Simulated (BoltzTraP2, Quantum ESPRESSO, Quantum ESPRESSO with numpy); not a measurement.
# Carriers in AlAs, part 4 of 4

Aim: where do the bands of AlAs have their extrema, how heavy are electrons and holes, and what Seebeck coefficient follows?

Quantum ESPRESSO 7.5; DFT PBE, scalar-relativistic, plane waves, PseudoDojo norm-conserving pseudopotentials.

So far, gap on the ground-state mesh (eV): step 2 (a first look on a coarse mesh) 1.44; step 3 (ground state) 1.44.

### Step 6. Transport from the interpolated bands

Boltzmann transport with one relaxation time: doping only moves the chemical potential, and τ drops out of the Seebeck and Hall coefficients.

This step: DFT PBE, scalar-relativistic, plane waves, PseudoDojo norm-conserving pseudopotentials (Quantum ESPRESSO with numpy post-processing).

Numbers from this step:

| Quantity | Value |
| --- | --- |
| hole density-of-states mass at 300 K | 1.92 m_e, all valleys |
| electron density-of-states mass at 300 K | 0.774 m_e, all valleys; rough where light |
| gap used | 1.439 eV |

Rigid bands, constant relaxation time; rows that the mesh does not resolve are left out; x, y and z agree. Transport, by row, the first 40 of 48 rows:

| T (K) | doping (cm^-3, + holes) | mu - E_VBM (eV) | S x (uV/K) | sigma/tau x (1/(Ω m s)) | kappa_e/tau x (W/(m K s)) | S² sigma/tau x (W/(m K² s)) | R_H, B along z (cm³/C) | Lorenz number (1e-8 V²/K²) | conductivity mass (m_e) | minority/majority carriers | mean S with tau ~ 1/DOS (uV/K) |
| --- | --- | --- | --- | --- | --- | --- | --- | --- | --- | --- | --- |
| 300 | -1.00e21 | 1.839 | -29 | 6.54e19 | 4.76e14 | 5.49e10 | -0.00443 | 2.43 | 0.431 | 8.40e-33 | -11.7 |
| 300 | -3.00e20 | 1.634 | -53.9 | 2.23e19 | 1.56e14 | 6.47e10 | -0.0178 | 2.33 | 0.379 | 7.80e-29 | -28.1 |
| 300 | -1.00e20 | 1.532 | -100.4 | 8.02e18 | 5.15e13 | 8.09e10 | -0.0556 | 2.14 | 0.351 | 1.20e-26 | -65.8 |
| 300 | -3.00e19 | 1.469 | -179.3 | 2.49e18 | 1.46e13 | 8.01e10 | -0.187 | 1.95 | 0.339 | 4.70e-25 | -136.7 |
| 300 | -1.00e19 | 1.431 | -265.4 | 8.40e17 | 4.73e12 | 5.91e10 | -0.562 | 1.88 | 0.336 | 6.20e-24 | -218.7 |
| 300 | -3.00e18 | 1.396 | -365.9 | 2.53e17 | 1.40e12 | 3.39e10 | -1.87 | 1.85 | 0.334 | 7.90e-23 | -317.5 |
| 300 | -1.00e18 | 1.367 | -459.6 | 8.44e16 | 4.65e11 | 1.78e10 | -5.62 | 1.84 | 0.334 | 7.40e-22 | -410.7 |
| 300 | -1.00e17 | 1.306 | -657.6 | 8.44e15 | 4.64e10 | 3.65e9 | -56.2 | 1.83 | 0.334 | 7.50e-20 | -608.5 |
| 300 | 1.00e17 | 0.1681 | 783.9 | 5.99e15 | 2.93e10 | 3.68e9 | 58.9 | 1.63 | 0.47 | 7.50e-20 | 744.6 |
| 300 | 1.00e18 | 0.1085 | 585.5 | 5.99e16 | 2.93e11 | 2.05e10 | 5.88 | 1.63 | 0.47 | 7.50e-22 | 546.3 |
| 300 | 3.00e18 | 0.0799 | 490.9 | 1.80e17 | 8.81e11 | 4.33e10 | 1.96 | 1.63 | 0.47 | 8.30e-23 | 452.1 |
| 300 | 1.00e19 | 0.0479 | 387.4 | 6.00e17 | 2.95e12 | 9.00e10 | 0.585 | 1.64 | 0.47 | 7.20e-24 | 349.9 |
| 300 | 3.00e19 | 0.0172 | 293.5 | 1.80e18 | 8.99e12 | 1.55e11 | 0.193 | 1.66 | 0.469 | 7.30e-25 | 258.9 |
| 300 | 1.00e20 | -0.0221 | 192.9 | 5.99e18 | 3.15e13 | 2.23e11 | 0.056 | 1.75 | 0.471 | 4.80e-26 | 164.2 |
| 300 | 3.00e20 | -0.0738 | 110.6 | 1.73e19 | 1.04e14 | 2.12e11 | 0.0176 | 2.01 | 0.488 | 2.20e-27 | 84 |
| 300 | 1.00e21 | -0.179 | 54.8 | 5.22e19 | 3.62e14 | 1.57e11 | 0.0049 | 2.31 | 0.54 | 1.10e-29 | 34.7 |
| 600 | -1.00e21 | 1.832 | -58.2 | 6.51e19 | 9.35e14 | 2.20e11 | -0.00437 | 2.39 | 0.433 | 8.20e-17 | -25.2 |
| 600 | -3.00e20 | 1.621 | -103.6 | 2.18e19 | 2.86e14 | 2.34e11 | -0.0174 | 2.19 | 0.388 | 1.60e-14 | -60.9 |
| 600 | -1.00e20 | 1.507 | -171.5 | 7.70e18 | 9.26e13 | 2.26e11 | -0.0544 | 2.01 | 0.366 | 4.30e-13 | -123.1 |
| 600 | -3.00e19 | 1.423 | -264 | 2.37e18 | 2.70e13 | 1.65e11 | -0.184 | 1.9 | 0.357 | 7.40e-12 | -212.4 |
| 600 | -1.00e19 | 1.359 | -355.3 | 7.95e17 | 8.92e12 | 1.00e11 | -0.553 | 1.87 | 0.354 | 7.60e-11 | -302.4 |
| 600 | -3.00e18 | 1.294 | -457.8 | 2.39e17 | 2.67e12 | 5.01e10 | -1.84 | 1.86 | 0.353 | 8.90e-10 | -404.4 |
| 600 | -1.00e18 | 1.237 | -552.1 | 7.98e16 | 8.88e11 | 2.43e10 | -5.53 | 1.85 | 0.353 | 8.10e-9 | -498.6 |
| 600 | -1.00e17 | 1.117 | -750.4 | 7.98e15 | 8.87e10 | 4.49e9 | -55.3 | 1.85 | 0.353 | 8.10e-7 | -696.8 |
| 600 | 1.00e17 | 0.3926 | 862.9 | 5.66e15 | 5.83e10 | 4.22e9 | 53.7 | 1.71 | 0.498 | 8.20e-7 | 824.6 |
| 600 | 1.00e18 | 0.2735 | 664.5 | 5.66e16 | 5.82e11 | 2.50e10 | 5.37 | 1.71 | 0.498 | 8.10e-9 | 626.2 |
| 600 | 3.00e18 | 0.2165 | 569.9 | 1.70e17 | 1.75e12 | 5.52e10 | 1.79 | 1.72 | 0.498 | 9.00e-10 | 531.7 |
| 600 | 1.00e19 | 0.1536 | 466.3 | 5.66e17 | 5.84e12 | 1.23e11 | 0.536 | 1.72 | 0.498 | 8.00e-11 | 428.2 |
| 600 | 3.00e19 | 0.0951 | 372.2 | 1.69e18 | 1.76e13 | 2.35e11 | 0.178 | 1.73 | 0.499 | 8.60e-12 | 334.4 |
| 600 | 1.00e20 | 0.0267 | 270.6 | 5.60e18 | 5.98e13 | 4.10e11 | 0.0528 | 1.78 | 0.503 | 6.90e-13 | 233.4 |
| 600 | 3.00e20 | -0.0475 | 182.7 | 1.64e19 | 1.86e14 | 5.48e11 | 0.0171 | 1.89 | 0.514 | 5.50e-14 | 146.4 |
| 600 | 1.00e21 | -0.1677 | 102.9 | 5.14e19 | 6.52e14 | 5.45e11 | 0.00483 | 2.11 | 0.548 | 1.60e-15 | 71.2 |
| 900 | -1.00e21 | 1.818 | -88 | 6.47e19 | 1.41e15 | 5.00e11 | -0.0043 | 2.41 | 0.436 | 2.40e-11 | -40.5 |
| 900 | -3.00e20 | 1.598 | -146.5 | 2.12e19 | 4.13e14 | 4.55e11 | -0.0168 | 2.16 | 0.398 | 1.40e-9 | -92.6 |
| 900 | -1.00e20 | 1.467 | -223.3 | 7.38e18 | 1.34e14 | 3.68e11 | -0.0526 | 2.02 | 0.382 | 2.30e-8 | -166.3 |
| 900 | -3.00e19 | 1.356 | -320 | 2.26e18 | 3.97e13 | 2.31e11 | -0.178 | 1.96 | 0.375 | 3.10e-7 | -261.5 |
| 900 | -1.00e19 | 1.266 | -412.6 | 7.56e17 | 1.32e13 | 1.29e11 | -0.536 | 1.94 | 0.373 | 3.00e-6 | -353.6 |
| 900 | -3.00e18 | 1.17 | -515.6 | 2.27e17 | 3.97e12 | 6.04e10 | -1.79 | 1.94 | 0.372 | 3.40e-5 | -456.4 |
| 900 | -1.00e18 | 1.085 | -609.6 | 7.58e16 | 1.38e12 | 2.82e10 | -5.36 | 2.02 | 0.372 | 3.10e-4 | -550.7 |
| 900 | -1.00e17 | 0.9081 | -764.4 | 7.98e15 | 7.26e11 | 4.66e9 | -49.3 | 10.1 | 0.364 | 0.029 | -735.9 |

Mean of the diagonal. Seebeck coefficient against p-type doping:

| p-type doping (cm^-3) | 300 K (μV/K) | 600 K (μV/K) | 900 K (μV/K) |
| --- | --- | --- | --- |
| 1.0e17 | 784 | 863 | 831 |
| 1.0e18 | 586 | 664 | 715 |
| 3.0e18 | 491 | 570 | 621 |
| 1.0e19 | 387 | 466 | 518 |
| 3.0e19 | 294 | 372 | 423 |
| 1.0e20 | 193 | 271 | 321 |
| 3.0e20 | 111 | 183 | 231 |
| 1.0e21 | 54.8 | 103 | 142 |

Table of density of states by energy, zero at the valence-band maximum; read off at these points:

energy (eV), density of states (states/eV/cell) and a bar:
```
    -1.50       1.68 ##############################
    -1.40       1.60 #############################
    -1.30       1.55 ############################
    -1.20       1.56 ############################
    -1.10       1.53 ###########################
    -1.00       1.51 ###########################
    -0.90       1.53 ###########################
    -0.80       1.26 ######################
    -0.70       0.99 ##################
    -0.60       0.81 ##############
    -0.50       0.69 ############
    -0.40       0.61 ###########
    -0.30       0.50 #########
    -0.20       0.40 #######
    -0.10       0.26 #####
     0.00       0.02 
     0.10       0.00 
     0.20       0.00 
     0.30       0.00 
     0.40       0.00 
     0.50       0.00 
     0.60       0.00 
     0.70       0.00 
     0.80       0.00 
     0.90       0.00 
     1.00       0.00 
     1.10       0.00 
     1.20       0.00 
     1.30       0.00 
     1.40       0.00 
     1.50       0.05 #
     1.60       0.09 ##
     1.70       0.13 ##
     1.80       0.17 ###
     1.90       0.25 ####
     2.00       0.29 #####
     2.10       0.35 ######
     2.20       0.47 ########
     2.30       0.56 ##########
     2.40       0.69 ############
     2.50       0.82 ###############
     2.60       0.95 #################
     2.70       1.05 ###################
     2.80       1.23 ######################
     2.88       1.47 ##########################
     2.90       1.41 #########################
```

Settings: bands on 20×20×20 points, 1607 star functions (5 a point), sums on 120×120×120; no shift of the gap.

The thermal density-of-states mass of electrons, 0.77 mₑ, agrees with 0.76 mₑ from the curvature and the valley count.

### Step 7. BoltzTraP2

BoltzTraP2 reads the same dense bands, as an independent check.

This step: DFT PBE, scalar-relativistic, plane waves, PseudoDojo norm-conserving pseudopotentials; rigid bands, constant relaxation time (BoltzTraP2 26.3.1).

Run with:

```
> btp2 -vv -n 8 interpolate -m 5 -e -0.1 -E 0.1 x.save
> btp2 -vv -n 8 integrate interpolation.bt2 300:1000:300
```

Numbers of over 12 decimals in the logs are rounded to 6 here.

The program printed:

```text
[... loader messages cut ...]
INFO    │ successfully loaded a Quantum ESPRESSO calculation
INFO    │ Fermi energy: 0.238882
INFO    │ Number of independent second-order linear response tensors: 1
INFO    │ Nvalence (before BANDANA) = 18
INFO    │ BANDANA output
INFO    │ 6 0.034357 0.238882 True
INFO    │ 7 0.109604 0.238882 True
INFO    │ 8 0.135218 0.238882 True
INFO    │ 9 0.291777 0.398063 True
INFO    │ 10 0.323537 0.476534 True
INFO    │ Nvalence (after BANDANA chops off low and high lying bands) = 6.0
INFO    │ there are 256 irreducible k points in the input
INFO    │ 1280 irreducible k points have been requested
INFO    │ 48 unique rotations
INFO    │ 61440 total k points in the sphere
INFO    │ 1522 irreducible k points have been generated
INFO    │ the interpolation took 1.04 s
INFO    │ about to save the results to <dir>
INFO    │ saving the results took 0.155 s
INFO    │ successfully loaded a BT2 calculation
INFO    │ Fermi energy: 0.238882
INFO    │ sucessfully loaded interpolation.bt2
INFO    │ rebuilding the bands took 1.41 s
INFO    │ computing the DOS took 1.13 s
INFO    │ smoothing the DOS took 0.00151 s
INFO    │ Temperatures: [300. 600. 900.]
INFO    │ Fermi level from DFT: 0.238882
INFO    │ Refined Fermi level: 0.265346
INFO    │ Intrinsic chemical potential for each T: [0.26534559 0.26534559 0.26534559]
INFO    │ Chemical potentials: [0.06081323 0.06128778 0.06176234 0.06223689 0.06271144 0.063186
INFO    │  ...
INFO    │ computing the FD moments took 0.626 s
INFO    │ trace output file: interpolation.trace
INFO    │ conductivity/seebeck output file: interpolation.condtens
INFO    │ Hall coefficient output file: interpolation.halltens
INFO    │ JSON output file: interpolation.btj
```

Run time: 12 s. Hardware: 8 threads of Arm Neoverse N1, shared host; peak memory 0.49 GiB; 13 s of CPU time.

Resolved: 1.6 or more steps of the interpolation mesh to the thermal or Fermi wavevector, and some 400 points in the thermal shell; interpolated between the rows of .condtens and .halltens to the stated doping; x, y and z agree. Transport, by row:

| T (K) | doping (cm^-3, + holes) | mu - E_VBM (eV) | S x (uV/K) | sigma/tau x (1/(Ω m s)) | kappa_e/tau x (W/(m K s)) | R_H xyz, B along z (cm³/C) | resolved by the mesh |
| --- | --- | --- | --- | --- | --- | --- | --- |
| 300 | -1.00e21 | 1.84 | -30 | 6.51e19 | 4.78e14 | -0.00439 | yes |
| 300 | -3.00e20 | 1.636 | -57.4 | 2.23e19 | 1.56e14 | -0.0178 | no |
| 300 | -1.00e20 | 1.532 | -98.5 | 7.94e18 | 5.06e13 | -0.0563 | no |
| 300 | -3.00e19 | 1.468 | -179.8 | 2.43e18 | 1.43e13 | -0.192 | no |
| 300 | -1.00e19 | 1.43 | -264 | 8.16e17 | 4.72e12 | -0.58 | no |
| 300 | -1.00e18 | 1.366 | -457 | 8.26e16 | 4.66e11 | -5.77 | no |
| 300 | 1.00e18 | 0.1085 | 587.8 | 5.98e16 | 2.82e11 | 5.71 | yes |
| 300 | 1.00e19 | 0.0479 | 389.4 | 6.01e17 | 2.85e12 | 0.57 | yes |
| 300 | 3.00e19 | 0.017 | 294.7 | 1.82e18 | 8.71e12 | 0.189 | yes |
| 300 | 1.00e20 | -0.0223 | 191.7 | 6.06e18 | 3.12e13 | 0.0559 | yes |
| 300 | 3.00e20 | -0.0736 | 110.8 | 1.72e19 | 1.06e14 | 0.0175 | no |
| 300 | 1.00e21 | -0.1789 | 55.5 | 5.21e19 | 3.64e14 | 0.00494 | no |
| 600 | -1.00e21 | 1.832 | -57.2 | 6.51e19 | 9.40e14 | -0.00437 | yes |
| 600 | -3.00e20 | 1.622 | -105.2 | 2.18e19 | 2.86e14 | -0.0173 | yes |
| 600 | -1.00e20 | 1.508 | -171.8 | 7.62e18 | 9.33e13 | -0.055 | no |
| 600 | -3.00e19 | 1.423 | -264 | 2.34e18 | 2.71e13 | -0.186 | yes |
| 600 | -1.00e19 | 1.359 | -355 | 7.83e17 | 8.95e12 | -0.562 | yes |
| 600 | -1.00e18 | 1.236 | -551.7 | 7.86e16 | 8.89e11 | -5.63 | yes |
| 600 | 1.00e18 | 0.2736 | 664.5 | 5.67e16 | 5.79e11 | 5.34 | yes |
| 600 | 1.00e19 | 0.1537 | 466.3 | 5.67e17 | 5.83e12 | 0.533 | yes |
| 600 | 3.00e19 | 0.0952 | 372.2 | 1.70e18 | 1.76e13 | 0.177 | yes |
| 600 | 1.00e20 | 0.0268 | 270.5 | 5.61e18 | 5.98e13 | 0.0526 | yes |
| 600 | 3.00e20 | -0.0474 | 182.7 | 1.64e19 | 1.87e14 | 0.0171 | yes |
| 600 | 1.00e21 | -0.1675 | 103.1 | 5.14e19 | 6.51e14 | 0.00481 | yes |
| 900 | -1.00e21 | 1.818 | -87.6 | 6.48e19 | 1.41e15 | -0.0043 | yes |
| 900 | -3.00e20 | 1.599 | -147.2 | 2.12e19 | 4.12e14 | -0.0167 | yes |
| 900 | -1.00e20 | 1.467 | -224 | 7.35e18 | 1.35e14 | -0.0529 | yes |
| 900 | -3.00e19 | 1.356 | -320.5 | 2.24e18 | 3.98e13 | -0.179 | yes |
| 900 | -1.00e19 | 1.266 | -413 | 7.50e17 | 1.32e13 | -0.54 | yes |
| 900 | -1.00e18 | 1.085 | -610 | 7.52e16 | 1.37e12 | -5.41 | yes |
| 900 | 1.00e18 | 0.4586 | 714.9 | 5.38e16 | 9.32e11 | 5.08 | yes |
| 900 | 1.00e19 | 0.2794 | 517.6 | 5.38e17 | 8.56e12 | 0.509 | yes |
| 900 | 3.00e19 | 0.1927 | 423.4 | 1.61e18 | 2.57e13 | 0.169 | yes |
| 900 | 1.00e20 | 0.0943 | 321.2 | 5.34e18 | 8.64e13 | 0.0505 | yes |
| 900 | 3.00e20 | -0.0052 | 230.9 | 1.58e19 | 2.64e14 | 0.0165 | yes |
| 900 | 1.00e21 | -0.1468 | 142.1 | 5.03e19 | 9.11e14 | 0.00472 | yes |

Where its mesh resolves the carriers it lies within 3 µV/K of the own sums, in the mean over directions.

### Step 8. Results

```json
{
 "gap": "1.439 eV, indirect",
 "valence-band maximum": "Γ",
 "conduction-band minimum": "X",
 "electron masses (mₑ)": "0.242, 0.242, 0.838",
 "electron valleys": "3",
 "hole masses along [100], from the top branch down (mₑ)": "0.479, 0.479, 0.119",
 "hole masses along [111], from the top branch down (mₑ)": "1.21, 1.21, 0.0917",
 "Seebeck coefficient at 300 K, n-type 1e19 cm⁻³ (x, y, z)": "-265, -265, -265 µV/K",
 "Seebeck coefficient at 300 K, p-type 1e19 cm⁻³ (x, y, z)": "387, 387, 387 µV/K"
}
```

AlAs has an indirect gap of 1.44 eV at this level, from Γ to X, with conductivity masses of 0.32 mₑ (from the curvature) for electrons and 0.47 mₑ (thermal average) for holes. The conduction valley is strongly anisotropic: its heaviest mass is 3.5 times its lightest. The valence top is 3-fold degenerate, so holes have several branches whose masses depend on direction. Spin–orbit coupling, left out here, would split a branch off, which lowers the hole density of states and the p-type Seebeck coefficient. At 1e20 cm⁻³ and 300 K the power factor over τ is larger for holes, by a factor of 2.8; equal relaxation times are assumed, which favours heavy bands. BoltzTraP2 and the finer own interpolation differ by 0 µV/K in the median over 28 shared points, 2 at most. Between 1e17 and 1e18 cm⁻³ the Seebeck coefficient of holes falls by 198 µV/K, the (k/e) ln 10 = 198 µV/K a decade of a non-degenerate gas. Semilocal functionals usually give gaps that are too small, and light masses that are too light along with them. Spin–orbit coupling is left out, which can shift and split bands of the heavier elements.

[Launcher and loader lines and one remark on files are left out of these logs.]

[Logs are printed without paths, hosts, clocks, repeated set-up lines and the standing remarks that a program may print on its own settings, such as how far it seeks lower states.]

[Hosts, paths, dates, database ids (printed as entryN), source tags and the programs' standing remarks are cut or masked in the printed files.]
